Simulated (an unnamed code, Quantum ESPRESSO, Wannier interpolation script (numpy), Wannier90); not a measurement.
# ZrH in the unnamed code and in Quantum ESPRESSO with Wannier90, part 2 of 2

Aim: run one cell of ZrH through two programs and see how far the Hall conductivities agree.

unnamed code, and Quantum ESPRESSO with Wannier90; PBE, plane waves, spinors with spin–orbit coupling; Wannier interpolation.

So far, spin Hall conductivity: step 4 (interpolation on dense meshes) -57.

### Step 8. Subspace and localisation

Level of this step: PBE plane-wave DFT on spinors with spin-orbit coupling, PseudoDojo norm-conserving fully relativistic potentials; Wannier functions (Wannier90).

Wannier90 first disentangles the subspace, then fixes the gauge.

Input file w.win:

```
num_wann = 20
num_bands = 42
exclude_bands = 1-8
dis_win_max = 43.36
dis_froz_max = 15.17
dis_num_iter = 200
dis_conv_tol = 1e-7
dis_mix_ratio = 0.8
num_iter = 200
conv_tol = 1e-6
conv_window = 4
num_print_cycles = 50
guiding_centres = true
spinors = true
spn_formatted = true
write_u_matrices = true
begin projections
f=0.000000,0.000000,0.000000:s;p;d
f=0.750000,0.250000,0.500000:s
end projections
begin unit_cell_cart
ang
 -1.64390800 1.64390800 2.50439900
 1.64390800 -1.64390800 2.50439900
 1.64390800 1.64390800 -2.50439900
end unit_cell_cart
begin atoms_frac
Zr 0.00000000 0.00000000 0.00000000
H 0.75000000 0.25000000 0.50000000
end atoms_frac
mp_grid = 6 6 6
begin kpoints
 0.0000000000 0.0000000000 0.0000000000
 0.0000000000 0.0000000000 0.1666666667
 0.0000000000 0.0000000000 0.3333333333
 ... (the rest of the uniform mesh)
end kpoints
```

On the command line:

```
$ OMP_NUM_THREADS=1 mpirun -n 2 wannier90.x w > wannier90.out
```

Output:

```text
[excerpt: banners, tables of k-points and intermediate centres left out]
                                    SYSTEM
                                    ------
                              Lattice Vectors (Ang)
                    a_1    -1.643908   1.643908   2.504399
                    a_2     1.643908  -1.643908   2.504399
                    a_3     1.643908   1.643908  -2.504399
                   Unit Cell Volume:      27.07189  (Ang^3)
                        Reciprocal-Space Vectors (Ang^-1)
                    b_1    -0.000000   1.911051   1.254430
[...]
 All done: wannier90 exiting
```

Read from the output:

| Quantity | Value |
| --- | --- |
| gauge-invariant spread | 22.22 Å² |
| diagonal spread | 0.009532 Å² |
| off-diagonal spread | 4.664 Å² |
| total spread | 26.89 Å² |

Interpolated by postw90 (geninterp) along a path through the zone, the model misses the run's bands near the Fermi energy by 5.5 meV r.m.s. (27 meV at most).

### Step 9. Sums over the zone

The same sums are made on Wannier90's model.

A script takes Wannier90's subspace and gauge as they are, with no iterations of its own, and reads the exact spin matrices. Pairs of states closer than 0.02 eV are damped in the spin and orbital sums (the key broadening serves the optics alone). Meshes are rounded to multiples of the Wannier mesh, and the results are averaged over the point group, which imposes its zeros and equalities. 

Input file berry.in:

```
seed = w
model = wannier90
reduce_mesh = true
fermi_energy = 12.16952
temperature = 300
threads = 2
electrons = 5
meshes = 30 30 30  66 66 66  96 96 96
outer_window = 4.13 43.36
frozen_window = 4.13 15.17
broadening = 0.1
plane = -0.0 -0.5 -0.5  0 1 0  0 0 1
plane_points = 61
node_window = 0.2
node_mesh = 14
```

On the command line:

```
$ python berry.py berry.in
```

Output:

```text
Wannier interpolation of Berry-phase quantities

 bands 42, functions 20, k-points 216 (6 6 6), neighbours 10
 states in the outer window: 36 to 40; frozen: 6 to 12
 subspace: Omega_I = 22.2164 A^2 [...]; least singular value of the projections 5.71e-02; [...]; share on the trial orbitals 0.9691
 total spread 26.8897 A^2
   n      centre (A)                     spread (A^2)
   1   -0.0329   -0.0127    0.9226     1.4850
   2    0.0096    0.0286   -0.9230     1.4855
   3    0.0108    0.0427   -0.9220     1.4847
   4   -0.0324   -0.0090    0.9230     1.4843
   5    0.6630    0.6508    0.0312     1.5135
   6    0.6625    0.6525    0.0260     1.5135
[...]
sums are averaged over 16 operations of the point group (8 with time reversal)
 Fermi level of the model for 5 electrons at 300 K: 12.1503 eV (-19 meV from the typed one)
 model ready after 8 s

 anomalous Hall conductivity at the Fermi level (S/cm)
   mesh            T = 0: yz          zx          xy    |  T: yz          zx          xy       seconds   points summed
   30   30   30          0.0         0.0         0.0  |         0.0         0.0         0.0      10.2     27000
   66   66   66          0.0         0.0         0.0  |         0.0         0.0         0.0      10.5     27216
   96   96   96          0.0         0.0         0.0  |         0.0         0.0         0.0      28.2     75384
 mesh 30 30 30: spin Hall z:xy x:yz y:zx     -60.5    -120.1    -116.4; orbital    3116.4    2341.1    3107.2; Nernst   0.000   0.000   0.000
 mesh 66 66 66: spin Hall z:xy x:yz y:zx     -61.8    -120.3    -117.1; orbital    3116.2    2341.6    3107.0; Nernst   0.000   0.000   0.000
 mesh 96 96 96: spin Hall z:xy x:yz y:zx     -60.4    -120.3    -115.6; orbital    3116.2    2341.7    3107.0; Nernst   0.000   0.000   0.000
 largest part removed by the averaging on the shifted mesh 30 30 30 (noise of model and mesh): ahc 1, shc 3, ohc 2

 at the Fermi level, T = 300 K: states below 5.000, density of states 1.446 /eV a cell
[...]
plasma energies xx yy zz (eV):    4.010    4.010    5.333
[...]
spin Hall conductivity ((hbar/e) S/cm); rows current, columns field
   x         0.0        0.0        0.0
             0.0        0.0     -120.3
             0.0      115.6        0.0
   y         0.0        0.0      120.3
             0.0        0.0        0.0
          -115.6        0.0        0.0
   z         0.0      -60.4        0.0
            60.4        0.0        0.0
             0.0        0.0        0.0
 orbital (atom-centred) Hall conductivity ((hbar/e) S/cm); rows current, columns field
   x         0.0        0.0        0.0
             0.0        0.0     2341.7
             0.0    -3107.0        0.0
   y         0.0        0.0    -2341.7
             0.0        0.0        0.0
          3107.0        0.0        0.0
   z         0.0     3116.2        0.0
         -3116.2        0.0        0.0
             0.0        0.0        0.0
 Berry curvature dipole D_ab:   0.0000  -0.0341   0.0000  -0.0341   0.0000   0.0000   0.0000   0.0000   0.0000

[...]
curvature map on 61 x 61 points: largest |Omega| x y z (A^2)       14.2       19.1        7.7

 touching points of neighbouring bands within 0.2 eV: 5 found (2 s; the search isn't exhaustive)
    k (fractional)              lower band  E-EF (eV)  Chern number
   0.0000   0.0000   0.0000        3       0.192 line or unresolved
  -0.3039  -0.3005   0.3022        5       0.048 line or unresolved
   0.2917   0.2917  -0.2901        5       0.105 line or unresolved
  -0.3333  -0.3333   0.3333        5      -0.068 line or unresolved
  -0.4995  -0.4995   0.4995        5       0.016 line or unresolved

 done after 61 s
```

Run time: 62 s. Hardware: 2 threads; peak memory 0.34 GiB.

The model follows the run's bands within 1.5 eV of the Fermi energy to 5.5 meV r.m.s. and 27 meV at worst, inside the 50 and 400 meV that were set as limits.

On the meshes from coarse to fine the spin Hall component z:xy at 300 K reads -60, -62 and -60 (hbar/e) S/cm. The last step changes it by about 2 %, so at the Fermi energy the sum has settled for this model.

### Step 10. The two chains compared

Potentials: PAW in the unnamed code, norm-conserving in Quantum ESPRESSO. Cutoffs 420 and 829.9 eV, self-consistent meshes 9×9×9 and 9×9×9, smearing 0.05 and 0.05 eV.

```
                                              quantity   unnamed  Quantum ESPRESSO
                spin Hall conductivity ((hbar/e) S/cm)       -57               -60
miss along the path near the Fermi energy, r.m.s. (eV)  0.009774            0.0055
```

The runs together, line z:xy. The spin Hall conductivity, z:xy by shift of the Fermi energy, zero at the neutral filling; values in (hbar/e) S/cm:

```
shift of the Fermi energy (eV)  unnamed  Quantum ESPRESSO
                         -1.50      78              74.2
                         -1.40    91.8              82.5
                         -1.35    95.3              85.5
                         -1.25    96.8              88.4
                         -1.20    95.5              87.9
                         -1.10      84              85.6
                         -1.00    77.4                87
                         -0.95    83.9              97.1
                         -0.85     149               148
                         -0.75    79.5                43
                         -0.70    19.3               0.2
                         -0.60     -52             -59.5
                         -0.55   -76.9             -87.2
                         -0.45    -116              -131
                         -0.35    -126              -142
                         -0.30    -119              -138
                         -0.20    -100              -115
                         -0.10   -73.1             -81.7
                         -0.05   -61.5             -68.4
                          0.00   -56.7             -60.4
                          0.05   -58.3             -58.6
                          0.10   -61.8             -60.4
                          0.20   -73.5             -68.7
                          0.30    -101             -94.6
                          0.35    -131              -127
                          0.45    -248              -251
                          0.55    -403              -414
                          0.60    -457              -469
                          0.70    -512              -524
                          0.75    -545              -557
                          0.85    -615              -622
                          0.95    -556              -562
                          1.00    -517              -523
                          1.10    -451              -452
                          1.20    -401              -388
                          1.25    -393              -375
                          1.35    -317              -320
                          1.40    -221              -238
                          1.50   -55.8             -77.6
```

### Step 11. By hand

The volume an atom is 13.54 Å³, and its cube root, d = 2.38 Å, serves as a length scale. One conductance quantum over that length gives (e²/h)/d = 3.874×10⁻⁵ S / 2.38×10⁻⁸ cm = 1628 S/cm. The computed -60 (ħ/e) × S/cm is -0.04 of that. For a sample with a resistivity of 50 μΩ cm (σ = 2×10⁴ S/cm, a value assumed for the example) the spin Hall angle, θ = (2e/ħ) σ_s/σ, would be 2 × -60/20000 = -0.6 %; authors who leave out the factor 2 quote half of that.

### Step 12. Outcome

```
spin Hall conductivity, unnamed          : -57 (hbar/e) S/cm
spin Hall conductivity, Quantum ESPRESSO : -60 (hbar/e) S/cm
```

**Reading.** The spin Hall conductivities, -57 and -60, differ by 5 % of the larger. Over the scan the two curves (z:xy) lie furthest apart at a shift of -0.75 eV (79.5 against 43), which is 5.9 % of the larger curve's peak. Both models are summed by one script on like meshes, so this tests the states and the Wannier functions, not the sum. The spin operators differ too: projected for the unnamed code, exact for Quantum ESPRESSO. postw90, at 0 K, on coarse meshes and at the typed Fermi energy, gives a spin Hall component z:xy of -41.9 on 24×24×24; sums at 0 K on such meshes scatter, so these are rough checks. The orbital Hall values in the logs, 3062 and 3116, use the same shells but different trial orbitals. Only the intrinsic part is computed; wherever there are carriers, scattering adds side-jump and skew parts of either sign. The cell comes from a database of computed structures and need not be a phase that has been made.

[Logs and program files are shortened in this print: banners, set-up blocks, solver, clock and traceback lines can be left out without a mark of their own.]

[Logs are printed without paths, hosts, clocks, repeated set-up lines and the standing remarks that a program may print on its own settings, such as how far it seeks lower states.]

[Hosts, paths, dates, database ids (printed as entryN), source tags and the programs' standing remarks are cut or masked in the printed files.]

[Where a cell is said to come from a database of computed structures, the database is the Materials Project.]

[Lattice constants of own cells that a recipe calls measured were typed without a cited source.]

[This study's Quantum ESPRESSO runs used version 7.5.]
